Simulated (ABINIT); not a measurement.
# CaS (Oldhamite): RPA correlation energy against the basis, part 2 of 2

How does the RPA correlation energy of CaS (Oldhamite) approach its basis limit?

ABINIT 10.8.3.22 (patched build); LDA and many-body steps on it, plane waves.

So far. Step 2 (Empty states on the mesh, 4×4×4 mesh, 217 bands): On this mesh the gap is 2.141 eV. Step 3 (RPA energy: 4×4×4 mesh, 39 bands, screening to 54.4 eV): Local fields lower ε∞ by 14 %. On a Γ-centred mesh this coarse the value itself is usually too large, while a short band sum pulls it down.

The database entry behind the starting cell differs from later determinations by our own check (0.1 to 0.3 % short, probably kX units), so it need not match the best structure at ambient conditions.

### 5. RPA energy: 4×4×4 mesh, 132 bands, screening to 136.1 eV

Level of this step: RPA screening on LDA, plane waves, norm-conserving pseudopotentials (ABINIT).

run.abi reads:

```
acell 3*1.0 Angstrom
rprim 
  -0.000000000000 2.843000000000 2.843000000000
  2.843000000000 -0.000000000000 2.843000000000
  2.843000000000 2.843000000000 -0.000000000000
ntypat 2
znucl 20 16
natom 2
typat 1 2
xred 
  0.000000000000 0.000000000000 0.000000000000
  0.500000000000 0.500000000000 0.500000000000
pp_dirpath "pseudos"
pseudos "Ca.upf, S.upf"
ecut 30
ngkpt 4 4 4
nshiftk 1
shiftk 0 0 0
kptopt 1
chksymbreak 0
istwfk *1
occopt 1
irdwfk 1
optdriver 3
nband 132
ecuteps 5
inclvkb 2
awtr 1
symchi 1
gwcalctyp 1
nfreqre 0
nfreqim 8
gwrpacorr 1
indata_prefix "in"
outdata_prefix "out"
tmpdata_prefix "tmp"
```

Started as:

```console
$ abinit run.abi > log
```

Numbers of over 12 decimals in the logs are rounded to 6 here.

The log of the run:

```text
.Version 10.8.3.22 of ABINIT. v10.8.2 released Aug 2026.

 Symmetries : space group Fm -3 m (#225); Bravais cF (face-center cubic)
[... echo of the input left out ...]
== DATASET  1 ==================================================================
-   mpi_nproc: 1, omp_nthreads: -1 (-1 if OMP is not activated)

--- !DatasetInfo
iteration_state: {dtset: 1, }
dimensions: {natom: 2, nkpt: 8, mband: 132, nsppol: 1, nspinor: 1, nspden: 1, mpw: 2468, }
cutoff_energies: {ecut:  30.0, pawecutdg:  -1.0, }
[...]
[... chi0 elements left out ...]
  [... further frequencies ...]

 For q-point:  0.000010 0.000020 0.000030
  dielectric constant =   5.4271
  dielectric constant without local fields =   6.3268

  Average fulfillment of the sum rule on Im[epsilon] for q-point    1 :     78.06  [%]
[... wings left out ...]
  q-point number  2        q = ( 0.250000, 0.000000, 0.000000) [r.l.u.]
--------------------------------------------------------------------------------
[... chi0 elements left out ...]
  [... further frequencies ...]

  Average fulfillment of the sum rule on Im[epsilon] for q-point    2 :     82.26  [%]

 [... 6 further q-points ...]
```

Run time: 1.7 min. Hardware: 1 MPI rank of Arm Neoverse V1, shared host; peak memory 0.36 GiB.

Numbers from this step:

```yaml
eps_infinity_with_local_fields_on_this_mesh_along_the_program_s_q_direction: 5.427
the_same_without_local_fields: 6.327
plasma_frequency: 21.91 eV
plane_waves_in_the_screening_matrix: 169
rpa_correlation_energy: -19.15 eV
```

### 6. RPA energy: 4×4×4 mesh, 199 bands, screening to 179.6 eV

run.abi: that of step 5 with these lines changed.

```diff
@@ -24,4 +24,4 @@
 optdriver 3
-nband 132
-ecuteps 5
+nband 199
+ecuteps 6.6
 inclvkb 2
```

Started as:

```console
$ abinit run.abi > log
```

The log of the run:

```text
.Version 10.8.3.22 of ABINIT. v10.8.2 released Aug 2026.

 Symmetries : space group Fm -3 m (#225); Bravais cF (face-center cubic)
[... echo of the input left out ...]
== DATASET  1 ==================================================================
-   mpi_nproc: 1, omp_nthreads: -1 (-1 if OMP is not activated)

--- !DatasetInfo
iteration_state: {dtset: 1, }
dimensions: {natom: 2, nkpt: 8, mband: 199, nsppol: 1, nspinor: 1, nspden: 1, mpw: 2468, }
cutoff_energies: {ecut:  30.0, pawecutdg:  -1.0, }
[...]
[... chi0 elements left out ...]
  [... further frequencies ...]

 For q-point:  0.000010 0.000020 0.000030
  dielectric constant =   5.4266
  dielectric constant without local fields =   6.3274

  Average fulfillment of the sum rule on Im[epsilon] for q-point    1 :     83.05  [%]
[... wings left out ...]
  q-point number  2        q = ( 0.250000, 0.000000, 0.000000) [r.l.u.]
--------------------------------------------------------------------------------
[... chi0 elements left out ...]
  [... further frequencies ...]

  Average fulfillment of the sum rule on Im[epsilon] for q-point    2 :     85.30  [%]

 [... 6 further q-points ...]
```

It took 5.1 min on 1 MPI rank; peak memory 0.62 GiB.

Numbers from this step:

```
ε∞ with local fields, on this mesh, along the program's q direction : 5.427
the same without local fields                                       : 6.327
plasma frequency                                                    : 21.91 eV
plane waves in the screening matrix                                 : 259
RPA correlation energy                                              : -21.25 eV
```

### 7. RPA energy: 4×4×4 mesh, 75 bands, screening to 136.1 eV, 2 frequencies

run.abi: that of step 6 with these lines changed.

```diff
@@ -24,4 +24,4 @@
 optdriver 3
-nband 199
-ecuteps 6.6
+nband 75
+ecuteps 5
 inclvkb 2
@@ -31,3 +31,3 @@
 nfreqre 0
-nfreqim 8
+nfreqim 2
 gwrpacorr 1
```

Started as:

```console
$ abinit run.abi > log
```

The log of the run:

```text
.Version 10.8.3.22 of ABINIT. v10.8.2 released Aug 2026.

 Symmetries : space group Fm -3 m (#225); Bravais cF (face-center cubic)
[... echo of the input left out ...]
== DATASET  1 ==================================================================
-   mpi_nproc: 1, omp_nthreads: -1 (-1 if OMP is not activated)

--- !DatasetInfo
iteration_state: {dtset: 1, }
dimensions: {natom: 2, nkpt: 8, mband: 75, nsppol: 1, nspinor: 1, nspden: 1, mpw: 2468, }
cutoff_energies: {ecut:  30.0, pawecutdg:  -1.0, }
[...]
[... chi0 elements left out ...]
  [... further frequencies ...]

 For q-point:  0.000010 0.000020 0.000030
  dielectric constant =   5.4234
  dielectric constant without local fields =   6.3251

  Average fulfillment of the sum rule on Im[epsilon] for q-point    1 :     66.93  [%]
[... wings left out ...]
  q-point number  2        q = ( 0.250000, 0.000000, 0.000000) [r.l.u.]
--------------------------------------------------------------------------------
[... chi0 elements left out ...]
  [... further frequencies ...]

  Average fulfillment of the sum rule on Im[epsilon] for q-point    2 :     76.20  [%]

 [... 6 further q-points ...]
```

Wall time 33 s (1 MPI rank); peak memory 0.23 GiB.

Numbers from this step:

```yaml
eps_infinity_with_local_fields_on_this_mesh_along_the_program_s_q_direction: 5.423
the_same_without_local_fields: 6.325
plasma_frequency: 21.91 eV
plane_waves_in_the_screening_matrix: 169
rpa_correlation_energy: -17.14 eV
```

### 8. The rungs together

Times are wall times on 1 MPI rank of Arm Neoverse V1, shared host, good to a factor of about two.

```
bands  cutoff (eV)  plane waves  frequencies  E_c (eV/atom)     time
   39         54.4           51            8         -5.681     12 s
   75         89.8           89            8         -7.651     33 s
  132        136.1          169            8         -9.575  1.7 min
  199        179.6          259            8        -10.625  5.1 min
   75        136.1          169            2         -8.570     33 s
```

### 9. Results

| Property | Result |
| --- | --- |
| 4×4×4 mesh, 39 bands, screening to 54.4 eV | -5.681 eV/atom |
| 4×4×4 mesh, 75 bands, screening to 89.8 eV | -7.651 eV/atom |
| 4×4×4 mesh, 132 bands, screening to 136.1 eV | -9.575 eV/atom |
| 4×4×4 mesh, 199 bands, screening to 179.6 eV | -10.625 eV/atom |
| limit by the two highest rungs | -12.66 eV/atom |

In words: Rows off the diagonal of bands and cutoff are checks and stay out of the ladder. The energy is still falling: −1.049 eV/atom over the last rung. A line in cutoff^(−3/2) puts the limit near -12.66 eV/atom, 19 % beyond the top rung; the pair below gives -11.80, so the estimate is rough. The value holds the valence electrons of these pseudopotentials alone, on one mesh; differences between structures converge far faster than the total.

[Paths, hosts, dates, memory and timing lines, banners, echoed tables and standing remarks are left out of the program output.]

[Logs are printed without paths, hosts, clocks, repeated set-up lines and the standing remarks that a program may print on its own settings, such as how far it seeks lower states.]

[Runs of the session that timed out or met a known fault of the program may be left out.]

[Hosts, paths, dates, database ids (printed as entryN), source tags and the programs' standing remarks are cut or masked in the printed files.]

[G0W0 gaps are taken among the corrected bands and points alone; a level outside them can change the order at an edge.]

[Where the unnamed code stands beside ABINIT at settings called matched, ABINIT's density can come from a denser mesh and the files from another edition; pairs whose starting gaps differed by over 0.03 eV were left out, so agreement reads better than it is.]
